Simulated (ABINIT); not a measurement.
## KF (Carobbiite): heat capacity C_V against temperature, fitted and tested on a withheld row

System: KF (Carobbiite), 1 K and 1 F in the cell, space group Fm-3m. Cell as run: a = 3.647, b = 3.647, c = 3.647 Å, angles 60.0, 60.0, 60.0°, 2 atoms. From the study “KF (Carobbiite): zero-point renormalisation of the gap”.

Method: DFT LDA, scalar-relativistic, plane waves, PseudoDojo norm-conserving pseudopotentials (ABINIT 10.8.3). Settings shared by all rows: cutoff 34 Ha, 8×8×8 k-mesh, nonlocal form spherical harmonics, fixed occupations, 4×4×4 q-mesh, DOS mesh 15×15×15. Electron-phonon coupling alone, on the mass shell and without the expansion of the lattice, changes the 6.39 eV Kohn-Sham gap of KF (Carobbiite) by -353 meV at 0 K and by -611 meV at 300 K, in the last sum; the other sums gave -136, -179 and -233 meV at 0 K, so the value is not converged. The base run prints -1.8 GPa, mostly the error of a finite basis; the relaxation, with a smoothed and higher cutoff, had brought the cell to rest. An error of this size shows a cutoff that is short for these files. These are harmonic frequencies at zero temperature: anharmonic shifts and linewidths and thermal expansion are left out.

Harmonic thermodynamic functions per atom, summed over the density of states scaled to three modes an atom; melting is ignored.

The table, with one value held back:

```
temperature (K)  heat capacity C_V (J/mol-atom/K)
              0                              0.00
             50                              5.66
            100                             14.92
            200                             21.58
            300                             23.35
            400                                 ?
            500                             24.35
            600                             24.53
            700                             24.64
            800                             24.71
            900                             24.76
           1000                             24.79
```

Q: Fit the rows given and predict the heat capacity C_V at temperature = 400 K.

**Law.** At high temperature the harmonic heat capacity approaches 3R as C_V = 3R (1 − Θ²/20T² + b/T⁴), a parabola in 1/T², with Θ the second-moment Debye temperature. Only rows above 0.85 × 3R are used. In symbols, C_V = c0 + c1 w + c2 w², w = 10⁴/T², with heat capacity C_V in J/mol-atom/K.

**Fit.** Least squares on 8 rows gives c0 = 24.9429, c1 = -15.0456 and c2 = 6.3765.

```
temperature (K)         w  computed     fit  computed − fit
            200      0.25     21.58  21.580           0.000
            300   0.11111     23.35  23.350           0.000
            500      0.04     24.35  24.351          -0.001
            600  0.027778     24.53  24.530           0.000
            700  0.020408     24.64  24.639           0.001
            800  0.015625     24.71  24.709           0.001
            900  0.012346     24.76  24.758           0.002
           1000      0.01     24.79  24.793          -0.003
```

The intercept, 24.94, stands against 3R = 24.94 J/(mol K). From the linear term, Θ = √(−20 × 10⁴ c1 / c0) = 347 K.

**Prediction.** At temperature = 400 K, w = 0.0625, so the law predicts 24.027 J/mol-atom/K. The computed value is 24.02 J/mol-atom/K, within one unit of its last digit of the prediction. The row lies between fitted rows, so this is an interpolation. The miss is of the size of the rounding of the printed values.

Wall times in the study that this comes from, which may hold more runs than are used here (ABINIT, LDA, KF, 2 atoms, k-mesh 8×8×8, cutoff 34 Ha), on shared hosts:

| run | q-mesh | hardware | wall time |
| --- | --- | --- | --- |
| single point | – | 4 MPI ranks of AMD EPYC 9R45 (Zen 5) | 5.3 s |
| phonons by linear response | 4×4×4 | 4 MPI ranks of AMD EPYC 9R45 (Zen 5) | 21 min |
| phonon density of states | 4×4×4 | 1 thread of AMD EPYC 9R45 (Zen 5) | 1.4 s |

Each time is that of one step. Some steps read the files of earlier runs, which need not all be listed here.

[Host names and launcher messages were left out of these logs when they were recorded.]

[Logs are printed without paths, hosts, clocks, repeated set-up lines and the standing remarks that a program may print on its own settings, such as how far it seeks lower states.]

[Hosts, paths, dates, database ids (printed as entryN), source tags and the programs' standing remarks are cut or masked in the printed files.]
